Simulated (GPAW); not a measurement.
**A GW run on ZrSe2 (P-3m1) in GPAW, with inputs changed**

Aim: change inputs of a GW run on ZrSe2 (P-3m1) and see what moves.

Main program and level: GPAW 26.7.0; LDA and many-body steps on it, plane waves.

The database entry behind the starting cell differs from later determinations by our own check (c about 0.8 % long), so it need not match the best structure at ambient conditions.

## 1. The starting structure

Symmetry: P-3m1, No. 164, trigonal system. The conventional cell has a = 3.798 Å, b = 3.798 Å, c = 6.192 Å, α = 90.00°, β = 90.00°, γ = 120.00°. Zr has 6 Se at 2.68 Å nearest. Nearest to Se lie 3 Zr at 2.68 Å. Farther neighbours and most contacts between anions are not listed.

Structure file:

```
Zr Se
1.0
     3.79800    0.00000    0.00000
    -1.89900    3.28916    0.00000
     0.00000    0.00000    6.19200
Zr Se
1 2
Direct
  0.00000 0.00000 0.00000
  0.33333 0.66667 0.25000
  0.66667 0.33333 0.75000
```

The cell and positions come from the Crystallography Open Database and are kept as given unless a step says otherwise.

## 2. Base

This step: GPAW 26.7.0; G0W0 on LDA, plane waves, PAW.

Now the one-shot GW correction: screening in the RPA, then the self-energy of the levels asked for.

run.py reads:

```python
import json
import numpy as np
from gpaw.mpi import world
from gpaw.response.g0w0 import G0W0

gw = G0W0('full.gpw',
    filename='gw',
    kpts=[0, 23],
    bands=(10, 14),
    ecut=100,
    nbands=175,
    integrate_gamma='WS',
    ppa=True)
gw.calculate()
res = {mode: {k: v for k, v in r.items() if k != 'sigma_eskwn'}
       for mode, r in gw.all_results.items()}

if world.rank == 0:
    with open('result.json', 'w') as f:
        json.dump(res, f, default=lambda x: x.tolist())
```

Run with:

```
mpirun -n 8 gpaw python run.py
```

Numbers of over 12 decimals in the logs are rounded to 6 here.

The log of the run:

```text
Using integrator: PointIntegrator
FrequencyGridDescriptor(from 0.000+0.000j to 0.000+27.211j eV, 2 points)
Nonperiodic BCs:  [False False False]
Using integrator: PointIntegrator
FrequencyGridDescriptor(from 0.000+0.000j to 0.000+27.211j eV, 2 points)
Nonperiodic BCs:  [False False False]
  ___  _ _ _
 |   || | | |
 | | || | | |
 |__ ||_____|
 |___|

BZ k-points: Symmetries present (total): 12

  [... matrices ...]
144 k-points: 6 x 6 x 4 Monkhorst-Pack grid + [1/12,1/12,1/8]
24 k-points in the irreducible part of the Brillouin zone
       k-points in crystal coordinates                weights
   0:     0.00000000    0.00000000    0.00000000          1/144
   1:     0.00000000    0.00000000    0.25000000          2/144
   2:     0.00000000    0.00000000    0.50000000          1/144
   3:     0.16666667    0.00000000   -0.25000000          6/144
   4:     0.16666667    0.00000000    0.00000000          6/144
   5:     0.16666667    0.00000000    0.25000000          6/144
   6:     0.16666667    0.00000000    0.50000000          6/144
   7:     0.33333333   -0.16666667    0.00000000          6/144
   8:     0.33333333   -0.16666667    0.25000000         12/144
   9:     0.33333333   -0.16666667    0.50000000          6/144
          ...
  23:     0.50000000    0.50000000    0.50000000          3/144

Distributing spins, k-points and bands (1 x 2 x 4) over 8 processes
Number of blocks: 1

Quasi particle states:
k-points (IBZ indices): [0, 23]
Band range: (10, 14)
  [... matrices ...]
Computational parameters:
Plane wave cut-off: 100 eV
Number of bands: 175
Coulomb cutoff: None
Broadening: 0.1 eV

fxc modes: GW
Kernel: RPA
Using Godby-Needs plasmon-pole approximation:
  Fitting energy: i*E0, E0 = 1.000 Hartree
Summing all q:

Calculating screened Coulomb potential
No Coulomb truncation
FrequencyGridDescriptor(from 0.000+0.000j to 0.000+27.211j eV, 2 points)
Removing empty qpoint cache files...

Calculating chi0 body with:
    Ground state adapter containing:
    Number of spins: 1
    Number of kpoints: 144
    Number of irreducible kpoints: 24
    Number of completely occupied states: 12
    Number of partially occupied states: 12
    Occupied states memory: 2.34375 M / cpu

    Linear response parametrization:
    q_c: [1.3877787807814457e-17, 1.3877787807814457e-17, 0.0]
    Number of frequency points: 2
    Planewave cutoff: 100.0
    Number of bands: 175
    Number of planewaves: 161
    Broadening (eta): 1e-06
    comm.size: 8
    kncomm.size: 8
    blockcomm.size: 1

    Memory estimate of potentially large arrays:
        chi0_wGG: 0.791046 M / cpu
Integrating chi0 body.

Symmetries of q_c:
    Direct symmetries (Uq -> q): 12
    Indirect symmetries (TUq -> q): 0
In total 12 allowed symmetries.

  [... matrices ...]
24 groups of equivalent kpoints. 83.333333% reduction.

Integral kind: response function
Integrating chi0 head and wings.

Symmetries of q_c:
    Direct symmetries (Uq -> q): 12
    Indirect symmetries (TUq -> q): 0
In total 12 allowed symmetries.

  [... matrices ...]
24 groups of equivalent kpoints. 83.333333% reduction.

Integral kind: response function wings

Calculating chi0 body with:
    Ground state adapter containing:
    Number of spins: 1
    Number of kpoints: 144
    Number of irreducible kpoints: 24
    Number of completely occupied states: 12
    Number of partially occupied states: 12
[... the further q-points ...]

Results:
f:      Occupation numbers
eps:     KS-eigenvalues [eV]
vxc:     KS vxc [eV]
exx:     Exact exchange [eV]
sigma:   Self-energies [eV]
dsigma:  Self-energy derivatives
Z:       Renormalization factors
qp:      QP-energies [eV]

k-point 0 (0): (0.000, 0.000, 0.000)                GW
band       f     eps     vxc     exx   sigma  dsigma       Z      qp
                                                                   GW
  10   1.000   5.303 -16.066 -17.461   1.291  -0.276   0.784   5.221
  11   1.000   5.353 -15.796 -17.313   1.400  -0.278   0.782   5.261
  12   0.000   6.321 -16.225 -10.600  -4.382  -0.287   0.777   7.286
  13   0.000   6.321 -16.225 -10.600  -4.382  -0.287   0.777   7.286

k-point 1 (23): (0.500, 0.500, 0.500)                GW
band       f     eps     vxc     exx   sigma  dsigma       Z      qp
                                                                   GW
  10   1.000   4.305 -15.476 -17.514   1.771  -0.283   0.779   4.097
  11   1.000   4.380 -15.356 -17.366   1.759  -0.286   0.777   4.186
  12   0.000   5.639 -14.785  -9.973  -3.856  -0.277   0.783   6.388
  13   0.000   7.775 -17.949 -10.989  -5.370  -0.302   0.768   8.995
```

It took 2.8 min on 8 MPI ranks of Intel Xeon Platinum 8259CL at 2.50GHz (Skylake/Cascade Lake), shared host; peak memory 2.6 GiB; 22 min of CPU time.

This step gave:

| Item | Value |
| --- | --- |
| G0W0 gap on the points computed | 1.126 eV |
| least direct G0W0 gap on the computed points | 2.025 eV |
| Z at the valence top | 0.7823 |
| Z at the conduction bottom | 0.7831 |
| starting gap on the mesh | 0.2860 eV |
| k of the valence top | 0, 0, 0 |
| k of the conduction bottom | 0.5, 0.5, 0.5 |

The gap on the mesh goes from 0.29 eV to 1.13 eV, a correction of +0.84 eV.

## 3. Low response cutoff

Changes to run.py since step 2:

```diff
@@ -9,3 +9,3 @@
     bands=(10, 14),
-    ecut=100,
+    ecut=30,
     nbands=175,
```

Run with:

```
mpirun -n 8 gpaw python run.py
```

The log of the run:

```text
Using integrator: PointIntegrator
FrequencyGridDescriptor(from 0.000+0.000j to 0.000+27.211j eV, 2 points)
Nonperiodic BCs:  [False False False]
Using integrator: PointIntegrator
FrequencyGridDescriptor(from 0.000+0.000j to 0.000+27.211j eV, 2 points)
Nonperiodic BCs:  [False False False]
  ___  _ _ _
 |   || | | |
 | | || | | |
 |__ ||_____|
 |___|

BZ k-points: Symmetries present (total): 12

  [... matrices ...]
144 k-points: 6 x 6 x 4 Monkhorst-Pack grid + [1/12,1/12,1/8]
24 k-points in the irreducible part of the Brillouin zone
       k-points in crystal coordinates                weights
   0:     0.00000000    0.00000000    0.00000000          1/144
   1:     0.00000000    0.00000000    0.25000000          2/144
   2:     0.00000000    0.00000000    0.50000000          1/144
[...]
9:     0.33333333   -0.16666667    0.50000000          6/144
          ...
  23:     0.50000000    0.50000000    0.50000000          3/144

Distributing spins, k-points and bands (1 x 2 x 4) over 8 processes
Number of blocks: 1

Quasi particle states:
k-points (IBZ indices): [0, 23]
Band range: (10, 14)
  [... matrices ...]
Computational parameters:
Plane wave cut-off: 30 eV
Number of bands: 175
Coulomb cutoff: None
Broadening: 0.1 eV

fxc modes: GW
Kernel: RPA
Using Godby-Needs plasmon-pole approximation:
  Fitting energy: i*E0, E0 = 1.000 Hartree
Summing all q:

Calculating screened Coulomb potential
No Coulomb truncation
FrequencyGridDescriptor(from 0.000+0.000j to 0.000+27.211j eV, 2 points)
Removing empty qpoint cache files...

Calculating chi0 body with:
    Ground state adapter containing:
    Number of spins: 1
    Number of kpoints: 144
    Number of irreducible kpoints: 24
    Number of completely occupied states: 12
[...]
q_c: [1.3877787807814457e-17, 1.3877787807814457e-17, 0.0]
    Number of frequency points: 2
    Planewave cutoff: 30.0
    Number of bands: 175
    Number of planewaves: 35
    Broadening (eta): 1e-06
    comm.size: 8
    kncomm.size: 8
    blockcomm.size: 1

    Memory estimate of potentially large arrays:
        chi0_wGG: 0.037384 M / cpu
Integrating chi0 body.

Symmetries of q_c:
    Direct symmetries (Uq -> q): 12
    Indirect symmetries (TUq -> q): 0
In total 12 allowed symmetries.

  [... matrices ...]
24 groups of equivalent kpoints. 83.333333% reduction.

Integral kind: response function
Integrating chi0 head and wings.

Symmetries of q_c:
    Direct symmetries (Uq -> q): 12
    Indirect symmetries (TUq -> q): 0
In total 12 allowed symmetries.

  [... matrices ...]
24 groups of equivalent kpoints. 83.333333% reduction.

Integral kind: response function wings

Calculating chi0 body with:
    Ground state adapter containing:
    Number of spins: 1
    Number of kpoints: 144
    Number of irreducible kpoints: 24
    Number of completely occupied states: 12
    Number of partially occupied states: 12
[... the further q-points ...]

Results:
f:      Occupation numbers
eps:     KS-eigenvalues [eV]
vxc:     KS vxc [eV]
exx:     Exact exchange [eV]
sigma:   Self-energies [eV]
dsigma:  Self-energy derivatives
Z:       Renormalization factors
qp:      QP-energies [eV]

k-point 0 (0): (0.000, 0.000, 0.000)                GW
band       f     eps     vxc     exx   sigma  dsigma       Z      qp
                                                                   GW
  10   1.000   5.303 -16.066 -17.461   1.761  -0.254   0.797   5.595
  11   1.000   5.353 -15.796 -17.313   1.861  -0.256   0.796   5.626
  12   0.000   6.321 -16.225 -10.600  -4.165  -0.272   0.786   7.468
[...]
k-point 1 (23): (0.500, 0.500, 0.500)                GW
band       f     eps     vxc     exx   sigma  dsigma       Z      qp
                                                                   GW
[...]
12   0.000   5.639 -14.785  -9.973  -3.656  -0.263   0.792   6.554
  13   0.000   7.775 -17.949 -10.989  -5.145  -0.285   0.778   9.188
```

Run time: 1.9 min. Hardware: 8 MPI ranks; peak memory 2.6 GiB.

Numbers from this step:

* G0W0 gap on the points computed: 0.9281 eV
* least direct G0W0 gap on the computed points: 1.842 eV
* Z at the valence top: 0.7963
* Z at the conduction bottom: 0.7918
* starting gap on the mesh: 0.2860 eV
* k of the valence top: 0, 0, 0
* k of the conduction bottom: 0.5, 0.5, 0.5

## 4. Fit frequency of the plasmon pole

Changes to run.py since step 3:

```diff
@@ -9,6 +9,7 @@
     bands=(10, 14),
-    ecut=30,
+    ecut=100,
     nbands=175,
     integrate_gamma='WS',
-    ppa=True)
+    ppa=True,
+    E0=10.0)
 gw.calculate()
```

Run with:

```
mpirun -n 8 gpaw python run.py
```

The log of the run:

```text
Using integrator: PointIntegrator
FrequencyGridDescriptor(from 0.000+0.000j to 0.000+10.000j eV, 2 points)
Nonperiodic BCs:  [False False False]
Using integrator: PointIntegrator
FrequencyGridDescriptor(from 0.000+0.000j to 0.000+10.000j eV, 2 points)
Nonperiodic BCs:  [False False False]
  ___  _ _ _
 |   || | | |
 | | || | | |
 |__ ||_____|
 |___|

BZ k-points: Symmetries present (total): 12

  [... matrices ...]
144 k-points: 6 x 6 x 4 Monkhorst-Pack grid + [1/12,1/12,1/8]
24 k-points in the irreducible part of the Brillouin zone
[...]
GW
  10   1.000   5.303 -16.066 -17.461   1.457  -0.323   0.756   5.350
  11   1.000   5.353 -15.796 -17.313   1.571  -0.329   0.752   5.393
  12   0.000   6.321 -16.225 -10.600  -4.229  -0.346   0.743   7.358
[...]
k-point 1 (23): (0.500, 0.500, 0.500)                GW
band       f     eps     vxc     exx   sigma  dsigma       Z      qp
                                                                   GW
[...]
12   0.000   5.639 -14.785  -9.973  -3.679  -0.329   0.753   6.492
  13   0.000   7.775 -17.949 -10.989  -5.296  -0.384   0.722   8.977
```

Elapsed: 2.7 min, on 8 MPI ranks; peak memory 2.7 GiB.

This step gave:

- G0W0 gap on the points computed: 1.099 eV
- least direct G0W0 gap on the computed points: 1.965 eV
- starting gap on the mesh: 0.2860 eV
- k of the valence top: 0, 0, 0
- k of the conduction bottom: 0.5, 0.5, 0.5

Against G0W0 in GPAW (6×6×4 mesh, 175 bands, screening to 100 eV, Godby-Needs plasmon pole), the gap moves by −0.027 eV.

## 5. No empty band in the sums

Changes to run.py since step 4:

```diff
@@ -10,6 +10,5 @@
     ecut=100,
-    nbands=175,
+    nbands=12,
     integrate_gamma='WS',
-    ppa=True,
-    E0=10.0)
+    ppa=True)
 gw.calculate()
```

Run with:

```
mpirun -n 8 gpaw python run.py
```

The log of the run:

```text
Using integrator: PointIntegrator
FrequencyGridDescriptor(from 0.000+0.000j to 0.000+27.211j eV, 2 points)
Nonperiodic BCs:  [False False False]
Using integrator: PointIntegrator
FrequencyGridDescriptor(from 0.000+0.000j to 0.000+27.211j eV, 2 points)
Nonperiodic BCs:  [False False False]
  ___  _ _ _
 |   || | | |
 | | || | | |
 |__ ||_____|
 |___|

BZ k-points: Symmetries present (total): 12

  [... matrices ...]
144 k-points: 6 x 6 x 4 Monkhorst-Pack grid + [1/12,1/12,1/8]
24 k-points in the irreducible part of the Brillouin zone
       k-points in crystal coordinates                weights
   0:     0.00000000    0.00000000    0.00000000          1/144
   1:     0.00000000    0.00000000    0.25000000          2/144
   2:     0.00000000    0.00000000    0.50000000          1/144
[...]
9:     0.33333333   -0.16666667    0.50000000          6/144
          ...
  23:     0.50000000    0.50000000    0.50000000          3/144

Distributing spins, k-points and bands (1 x 2 x 4) over 8 processes
Number of blocks: 1

Quasi particle states:
k-points (IBZ indices): [0, 23]
Band range: (10, 14)
  [... matrices ...]
Computational parameters:
Plane wave cut-off: 100 eV
Number of bands: 12
Coulomb cutoff: None
Broadening: 0.1 eV

fxc modes: GW
Kernel: RPA
Using Godby-Needs plasmon-pole approximation:
  Fitting energy: i*E0, E0 = 1.000 Hartree
Summing all q:

Calculating screened Coulomb potential
No Coulomb truncation
FrequencyGridDescriptor(from 0.000+0.000j to 0.000+27.211j eV, 2 points)
Removing empty qpoint cache files...

Calculating chi0 body with:
    Ground state adapter containing:
    Number of spins: 1
    Number of kpoints: 144
    Number of irreducible kpoints: 24
    Number of completely occupied states: 12
[...]
q_c: [1.3877787807814457e-17, 1.3877787807814457e-17, 0.0]
    Number of frequency points: 2
    Planewave cutoff: 100.0
    Number of bands: 12
    Number of planewaves: 161
    Broadening (eta): 1e-06
    comm.size: 8
    kncomm.size: 8
    blockcomm.size: 1

    Memory estimate of potentially large arrays:
        chi0_wGG: 0.791046 M / cpu
Integrating chi0 body.

Symmetries of q_c:
    Direct symmetries (Uq -> q): 12
    Indirect symmetries (TUq -> q): 0
In total 12 allowed symmetries.

  [... matrices ...]
24 groups of equivalent kpoints. 83.333333% reduction.

Integral kind: response function
Integrating chi0 head and wings.

Symmetries of q_c:
    Direct symmetries (Uq -> q): 12
    Indirect symmetries (TUq -> q): 0
In total 12 allowed symmetries.

  [... matrices ...]
24 groups of equivalent kpoints. 83.333333% reduction.

Integral kind: response function wings

Calculating chi0 body with:
    Ground state adapter containing:
    Number of spins: 1
    Number of kpoints: 144
    Number of irreducible kpoints: 24
    Number of completely occupied states: 12
    Number of partially occupied states: 12
[... the further q-points ...]

Results:
f:      Occupation numbers
eps:     KS-eigenvalues [eV]
vxc:     KS vxc [eV]
exx:     Exact exchange [eV]
sigma:   Self-energies [eV]
dsigma:  Self-energy derivatives
Z:       Renormalization factors
qp:      QP-energies [eV]

k-point 0 (0): (0.000, 0.000, 0.000)                GW
band       f     eps     vxc     exx   sigma  dsigma       Z      qp
                                                                   GW
  10   1.000   5.303 -16.066 -17.461     nan     nan     nan     nan
  11   1.000   5.353 -15.796 -17.313     nan     nan     nan     nan
  12   0.000   6.321 -16.225 -10.600     nan     nan     nan     nan
[...]
k-point 1 (23): (0.500, 0.500, 0.500)                GW
band       f     eps     vxc     exx   sigma  dsigma       Z      qp
                                                                   GW
[...]
12   0.000   5.639 -14.785  -9.973     nan     nan     nan     nan
  13   0.000   7.775 -17.949 -10.989     nan     nan     nan     nan
```

The job ended after 20 s (8 MPI ranks; peak memory 2.7 GiB).

The run ended normally, though the input holds a fault or crude settings.

The fault put into this input: no empty band in the sums.

## 6. Bands and relbands together

Changes to run.py since step 5:

```diff
@@ -10,5 +10,6 @@
     ecut=100,
-    nbands=12,
+    nbands=175,
     integrate_gamma='WS',
-    ppa=True)
+    ppa=True,
+    relbands=(-1, 1))
 gw.calculate()
```

Run with:

```
mpirun -n 8 gpaw python run.py
```

The log of the run:

```text
Using integrator: PointIntegrator
FrequencyGridDescriptor(from 0.000+0.000j to 0.000+27.211j eV, 2 points)
Nonperiodic BCs:  [False False False]
Using integrator: PointIntegrator
FrequencyGridDescriptor(from 0.000+0.000j to 0.000+27.211j eV, 2 points)
Nonperiodic BCs:  [False False False]

--- the script ended with ---
ValueError: Use bands or relbands!
```

Wall time 14 s (8 MPI ranks); peak memory 1.2 GiB.

The run stopped with an error after 14 s.

The program's words: ValueError: Use bands or relbands!

The fault put into this input: bands and relbands together.

## 7. Side by side

Times are wall times on 8 MPI ranks of Intel Xeon Platinum 8259CL at 2.50GHz (Skylake/Cascade Lake), shared host, good to a factor of about two.

```
                              run   mesh  bands  screening cutoff (eV)  DFT gap (eV)  gap on the mesh (eV)  direct (eV)     time
                             base  6×6×4    175                    100         0.286                 1.126        2.025  2.8 min
              low response cutoff  6×6×4    175                     30         0.286                 0.928        1.842  1.9 min
fit frequency of the plasmon pole  6×6×4    175                    100         0.286                 1.099        1.965  2.7 min
```

## 8. Outcome

| Item | Value |
| --- | --- |
| base | 1.126 eV |
| low response cutoff | 0.928 eV |
| fit frequency of the plasmon pole | 1.099 eV |
| known limits | not at the basis limit; no spin-orbit coupling; coarse k mesh |

**Reading.** Low response cutoff: −0.198 eV against base (keys changed: ecut_chi). Fit frequency of the plasmon pole: −0.027 eV against base (keys changed: E0). Bands and cutoff are finite, so the gap is not at the basis limit. The miss can reach some tenths of an eV and take either sign; the mesh is an error of its own. These stock PAW sets were not made for GW; the filled d or f shell of Se lies in the frozen core, which bears on start and correction. In the G0W0 runs levels were corrected at 2 k points alone, so a gap called «on the mesh» is the least over those, and an edge elsewhere would be missed. The 6×6×4 mesh is coarse for this cell, which bears on the long-range parts of exchange and screening. The many-body steps are scalar-relativistic: spin-orbit coupling is not in them.

[Paths, hosts, dates, memory and timing lines, banners, echoed tables and standing remarks are left out of the program output.]

[Logs are printed without paths, hosts, clocks, repeated set-up lines and the standing remarks that a program may print on its own settings, such as how far it seeks lower states.]

[Runs of the session that timed out or met a known fault of the program may be left out.]

[Hosts, paths, dates, database ids (printed as entryN), source tags and the programs' standing remarks are cut or masked in the printed files.]
